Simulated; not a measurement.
# ThCl4 (I4_1/amd): the host for defect calculations

Aim: the runs on the perfect crystal ThCl4 (I4_1/amd) that a defect calculation needs first.

Calculated with an electronic-structure code; plane-wave PAW DFT, PBEsol; relaxation of the host's cell and atoms, in the first sound run; inputs show where later runs differ.

Report form: the programs' logs are mostly left out.

**1. The structure**

It takes space group I4_1/amd (No. 141, tetragonal). Conventional cell: a = 8.534 Å, b = 8.534 Å, c = 7.603 Å, α = 90.00°, β = 90.00°, γ = 90.00°. Th has 8 Cl at 2.73 to 2.93 Å nearest. Nearest to Cl lie 2 Th at 2.73 to 2.93 Å. Farther neighbours and most contacts between anions are not listed.

**2. Host cell relaxation**

Cell and atoms are relaxed together, until forces and stress fall under their thresholds.

cell/input.yaml

```yaml
crystal:
  lattice:
    - [-4.2668187, 4.2668187, 3.8016132]
    - [4.2668187, -4.2668187, 3.8016132]
    - [4.2668187, 4.2668187, -3.8016132]
  atoms:
    - { symbol: Th, position: [0.75, 0.25, 0.5] }
    - { symbol: Th, position: [0.0, 0.0, 0.0] }
    - { symbol: Cl, position: [0.2396969, 0.92668108, 0.31301582] }
    - { symbol: Cl, position: [0.67668108, 0.86366526, 0.18698418] }
    - { symbol: Cl, position: [0.07331892, 0.38633474, 0.31301582] }
    - { symbol: Cl, position: [0.5103031, 0.32331892, 0.18698418] }
    - { symbol: Cl, position: [0.13633474, 0.32331892, 0.81301582] }
    - { symbol: Cl, position: [0.07331892, 0.7603031, 0.68698418] }
    - { symbol: Cl, position: [0.61366526, 0.92668108, 0.68698418] }
    - { symbol: Cl, position: [0.67668108, 0.4896969, 0.81301582] }
basis:
  ecutwfc: 420
  xc_grid: 2
hamiltonian:
  xc: pbesol
kpoints:
  mp_grid: { grid: [5, 5, 5] }
scf:
  occupations: { method: fixed }
  max_iter: 100
relax:
  f_tol: 0.005
  max_steps: 60
  cell: {}
output:
  forces: true
  stress: true
checkpoint:
  write: "../cell.run"
  compress: false
  write_wavefunctions: false
  write_every: 100000
```

Started as:

```console
$ dft run input.yaml --threads 4 --pin off --max-ram 7536MiB --backend cpu --events-out ev --progress --plain --runs-dir out
```

Elapsed: 26 s, on 4 threads of Arm Neoverse V1, shared host; peak memory 0.74 GiB; 100 s of CPU time.

The steps of the relaxation:

| step | energy less that of the first step (eV) | largest force component (eV/Å) | pressure (GPa) | volume (Å³) |
| --- | --- | --- | --- | --- |
| 1 | 0.0000 | 0.1663 | -1.82 | 276.84 |
| 2 | -0.0260 | 0.1705 | 1.44 | 263.21 |
| 3 | -0.0525 | 0.0408 | -0.04 | 267.09 |
| 4 | -0.0539 | 0.0180 | -0.03 | 267.92 |
| 5 | -0.0541 | 0.0086 | 0.00 | 267.65 |
| 6 | -0.0542 | 0.0001 | 0.00 | 267.51 |
| 7* | -0.0537 | 0.0002 | 0.00 | 267.51 |

Relaxation steps marked * repeat the geometry before them on a plane-wave basis chosen anew for their cell, so energy and pressure can jump there.

The run keeps the 16 symmetry operations that it works with, so distortions that break them were not tested.

| conventional cell, symmetrised | before | after | change |
| --- | --- | --- | --- |
| a (Å) | 8.534 | 8.448 | -1.0 % |
| b (Å) | 8.534 | 8.448 | -1.0 % |
| c (Å) | 7.603 | 7.497 | -1.4 % |
| volume (Å³/atom) | 27.68 | 26.75 | -3.4 % |

The atoms that moved most (Å, as changes of fractional coordinates times the final cell):

| atom | dx | dy | dz | length |
| --- | --- | --- | --- | --- |
| Cl5 | 0.012 | 0.000 | -0.001 | 0.013 |
| Cl9 | 0.000 | -0.012 | 0.001 | 0.013 |
| Cl7 | 0.000 | 0.012 | -0.001 | 0.013 |
| Cl10 | 0.012 | 0.000 | 0.001 | 0.013 |
| Cl6 | 0.000 | -0.012 | -0.001 | 0.013 |
| Cl3 | 0.000 | 0.012 | 0.001 | 0.013 |
| Cl4 | -0.012 | 0.000 | 0.001 | 0.013 |
| Cl8 | -0.012 | 0.000 | -0.001 | 0.013 |

Numbers from this step:

```yaml
pressure: 0.001584 GPa
```

The relaxation ends with a largest force component of 1.6e-4 eV/Å and a pressure of 0.00 GPa.

**3. Dielectric tensors of the host**

The response to a uniform electric field gives the electronic dielectric tensor.

This step: plane-wave PAW DFPT, PBEsol; dielectric tensors, Born charges and zone-centre modes of the host.

eps/input.yaml

```yaml
crystal:
  lattice:
    - [-4.2238193255, 4.2238193255, 3.7485336042]
    - [4.2238193255, -4.2238193255, 3.7485336042]
    - [4.2238193255, 4.2238193255, -3.7485336042]
  atoms:
    - { symbol: Th, position: [0.75, 0.25, 0.5] }
    - { symbol: Th, position: [0.0, 0.0, 0.0] }
    - { symbol: Cl, position: [0.2413583748, 0.9268691302, 0.3144892446] }
    - { symbol: Cl, position: [0.6768691302, 0.8623798856, 0.1855107554] }
    - { symbol: Cl, position: [0.0731308698, 0.3876201144, 0.3144892446] }
    - { symbol: Cl, position: [0.5086416252, 0.3231308698, 0.1855107554] }
    - { symbol: Cl, position: [0.1376201144, 0.3231308698, 0.8144892446] }
    - { symbol: Cl, position: [0.0731308698, 0.7586416252, 0.6855107554] }
    - { symbol: Cl, position: [0.6123798856, 0.9268691302, 0.6855107554] }
    - { symbol: Cl, position: [0.6768691302, 0.4913583748, 0.8144892446] }
basis:
  ecutwfc: 420
hamiltonian:
  xc: pbesol
kpoints:
  mp_grid: { grid: [5, 5, 5] }
scf:
  occupations: { method: fixed }
  max_iter: 100
phonons:
  method: dfpt
  dielectric: true
  rigid_motions: translations
```

Run time: 5.4 min. Hardware: 4 threads; peak memory 3.7 GiB; 21 min of CPU time.

Electronic dielectric tensor:

```
4.06 0.00 0.00
0.00 4.06 0.00
0.00 0.00 3.65
```

Static dielectric tensor:

```
11.69  0.00  0.00
 0.00 11.69  0.00
 0.00  0.00  6.61
```

The principal values of the electronic dielectric tensor are 3.65, 4.06 and 4.06. The principal values of the static dielectric tensor are 6.61, 11.69 and 11.69.

**4. Primitive cell on a dense mesh**

A dense mesh gives the host's converged energy, against which the supercell's sampling is tested.

This step: plane-wave PAW DFT, PBEsol; single point of the host's primitive cell on a dense mesh.

dense/input.yaml, as its differences from eps/input.yaml of step 3:

```diff
@@ -18,2 +18,3 @@
   ecutwfc: 420
+  xc_grid: 2
 hamiltonian:
@@ -23,7 +24,3 @@
 scf:
-  occupations: { method: fixed }
-  max_iter: 100
-phonons:
-  method: dfpt
-  dielectric: true
-  rigid_motions: translations
+  occupations: { method: fermi_dirac, width: 0.01 }
+  max_iter: 80
```

It took 3.1 s on 4 threads; peak memory 0.73 GiB; 12 s of CPU time.

**5. Self-consistent run**

This step: plane-wave PAW DFT, PBEsol; single point of the defect-free supercell, a test of its k-points.

System of this step: ThCl4 (I4_1/amd). It takes space group I4_1/amd (No. 141, tetragonal). The conventional cell has a = 8.448 Å, b = 8.448 Å, c = 7.497 Å, α = 90.00°, β = 90.00°, γ = 90.00°. Th has 8 Cl at 2.71 to 2.89 Å nearest. Nearest to Cl lie 2 Th at 2.71 to 2.89 Å. Farther neighbours and most contacts between anions are not listed.

pristine.sampling/input.yaml

```yaml
crystal:
  lattice:
    - [0.0, 8.4476386511, 7.4970672084]
    - [8.4476386511, 0.0, 7.4970672084]
    - [8.4476386511, 8.4476386511, 0.0]
  atoms:
    - { symbol: Th, position: [0.125, 0.625, 0.875] }
    - { symbol: Th, position: [0.375, 0.875, 0.125] }
    - { symbol: Th, position: [0.625, 0.125, 0.375] }
    - { symbol: Th, position: [0.875, 0.375, 0.625] }
    - { symbol: Th, position: [0.0, 0.0, 0.0] }
    - { symbol: Th, position: [0.25, 0.25, 0.25] }
    - { symbol: Th, position: [0.5, 0.5, 0.5] }
    - { symbol: Th, position: [0.75, 0.75, 0.75] }
[... 28 atom lines left out ...]
    - { symbol: Cl, position: [0.1811899428, 0.9956791874, 0.3188100572] }
    - { symbol: Cl, position: [0.4311899428, 0.2456791874, 0.5688100572] }
    - { symbol: Cl, position: [0.6811899428, 0.4956791874, 0.8188100572] }
    - { symbol: Cl, position: [0.9311899428, 0.7456791874, 0.0688100572] }
basis:
  ecutwfc: 420
  xc_grid: 2
hamiltonian:
  xc: pbesol
kpoints:
  mp_grid: { grid: [1, 1, 1], shift: [0.25, 0.25, 0.25] }
scf:
  occupations: { method: fermi_dirac, width: 0.01 }
  max_iter: 80
```

Run time: 5.1 s. Hardware: 4 threads; peak memory 1.5 GiB; 19 s of CPU time.

Numbers from this step:

```
energy over dense mesh : -7.32e-4 eV/atom
```

**6. Defect free supercell relaxed from its symmetric sites**

This cell, the one that will hold the defects, is built from the relaxed host. Its coarser k-points can move the atoms a little, so it is relaxed from the symmetric sites, as the reference for the test of stability.

This step: plane-wave PAW DFT, PBEsol; relaxation of the defect-free supercell from its symmetric sites.

pristine.symmetric/input.yaml, as its differences from pristine.sampling/input.yaml of step 5:

```diff
@@ -56 +56,12 @@
   max_iter: 80
+output:
+  forces: true
+relax:
+  f_tol: 0.01
+  max_steps: 60
+  escape_saddle: false
+checkpoint:
+  write: "../pristine.symmetric.run"
+  compress: false
+  write_wavefunctions: false
+  write_every: 100000
```

Run time: 8.7 s. Hardware: 4 threads; peak memory 1.5 GiB.

Hardly anything moved in the relaxation; the energy changed by under 0.2 meV an atom.

**7. Defect free supercell relaxed from displaced atoms**

This step: plane-wave PAW DFT, PBEsol; relaxation of the defect-free supercell from random displacements, a test of the host's stability.

pristine.rattled/input.yaml, as its differences from pristine.symmetric/input.yaml of step 6:

```diff
@@ -60,6 +60,6 @@
   f_tol: 0.01
-  max_steps: 60
-  escape_saddle: false
+  max_steps: 120
+  random_displacement: { amplitude: 0.08, seed: 8705 }
 checkpoint:
-  write: "../pristine.symmetric.run"
+  write: "../pristine.rattled.run"
   compress: false
```

The job ended after 39 s (4 threads; peak memory 1.4 GiB).

Relaxation path:

| step | energy less that of the first step (eV) | largest force component (eV/Å) |
| --- | --- | --- |
| 1 | 0.0000 | 1.6156 |
| 2 | -0.3081 | 1.1470 |
| 3 | -0.7484 | 0.0180 |
| 4 | -0.7484 | 0.0181 |
| 5 | -0.7492 | 0.0053 |

The relaxed structure:

```
Th Cl
1.0
     0.00000    8.44764    7.49707
     8.44764    0.00000    7.49707
     8.44764    8.44764    0.00000
Th Cl
8 32
Direct
  0.12580 0.62369 0.87621
  0.37579 0.87383 0.12622
  0.62569 0.12361 0.37624
  0.87560 0.37361 0.62641
  0.00098 0.99851 0.00125
  0.25075 0.24864 0.25136
  0.50089 0.49849 0.50127
  0.75087 0.74860 0.75128
  0.12197 0.80453 0.19474
  0.37193 0.05430 0.44465
  0.62143 0.30476 0.69523
  0.87155 0.55490 0.94510
  0.24643 0.42988 0.75541
  0.49659 0.67988 0.00554
  0.74680 0.92951 0.25569
  0.99651 0.17971 0.50565
  0.13019 0.44214 0.37250
  0.38050 0.69201 0.62237
  0.63018 0.94252 0.87200
  0.87993 0.19251 0.12194
  0.00532 0.81725 0.68217
  0.25501 0.06761 0.93249
  0.50472 0.31772 0.18277
  0.75525 0.56714 0.43232
  0.06944 0.25308 0.74720
  0.31928 0.50327 0.99741
  0.56955 0.75302 0.24718
  0.81938 0.00314 0.49719
  0.19466 0.87797 0.80728
  0.44485 0.12781 0.05769
  0.69488 0.37757 0.30769
  0.94422 0.62818 0.55719
  0.05714 0.36916 0.13033
  0.30685 0.61960 0.38060
  0.55688 0.86934 0.63064
  0.80704 0.11912 0.88059
  0.18148 0.99486 0.31965
  0.43158 0.24468 0.56973
  0.68204 0.49421 0.82035
  0.93189 0.74451 0.06988
```

The relaxation ends 19 meV an atom lower than the displaced start, with a largest force component of 0.0053 eV/Å.

**8. Results**

| Property | Result |
| --- | --- |
| primitive cell vectors, lengths | 7.052, 7.052, 7.052 Å |
| electronic dielectric constant | principal values (3.65, 4.06, 4.06) |
| static dielectric constant | principal values (6.61, 11.69, 11.69) |
| gap on the k-mesh of the response run (PBEsol) | 3.73 eV |
| supercell relaxed in its symmetry less the displaced and relaxed one | 0.000 eV |
| energy an atom at one point at (¼, ¼, ¼) less that on the dense mesh | -0.001 eV |

What this shows: Step 7: The energy fell by 0.749 eV from the randomly displaced start; against the sites as typed, Cl37 ends farthest off, by 0.01 Å, once the mean shift is taken out. The displaced cell ends within 0.01 eV of the symmetric one relaxed in its symmetry, so no lower structure shows in this supercell. The k-mesh can miss the band edges, so this gap is an upper bound at this level. All at zero temperature.

[Logs are printed without paths, hosts, clocks, repeated set-up lines and the standing remarks that a program may print on its own settings, such as how far it seeks lower states.]

[Hosts, paths, dates, database ids (printed as entryN), source tags and the programs' standing remarks are cut or masked in the printed files.]

[Runs of the host that timed out are not shown.]

[For some hosts the program warned that the k-mesh of the response run may be too coarse for force constants and the static dielectric constant; such warnings are not always shown.]
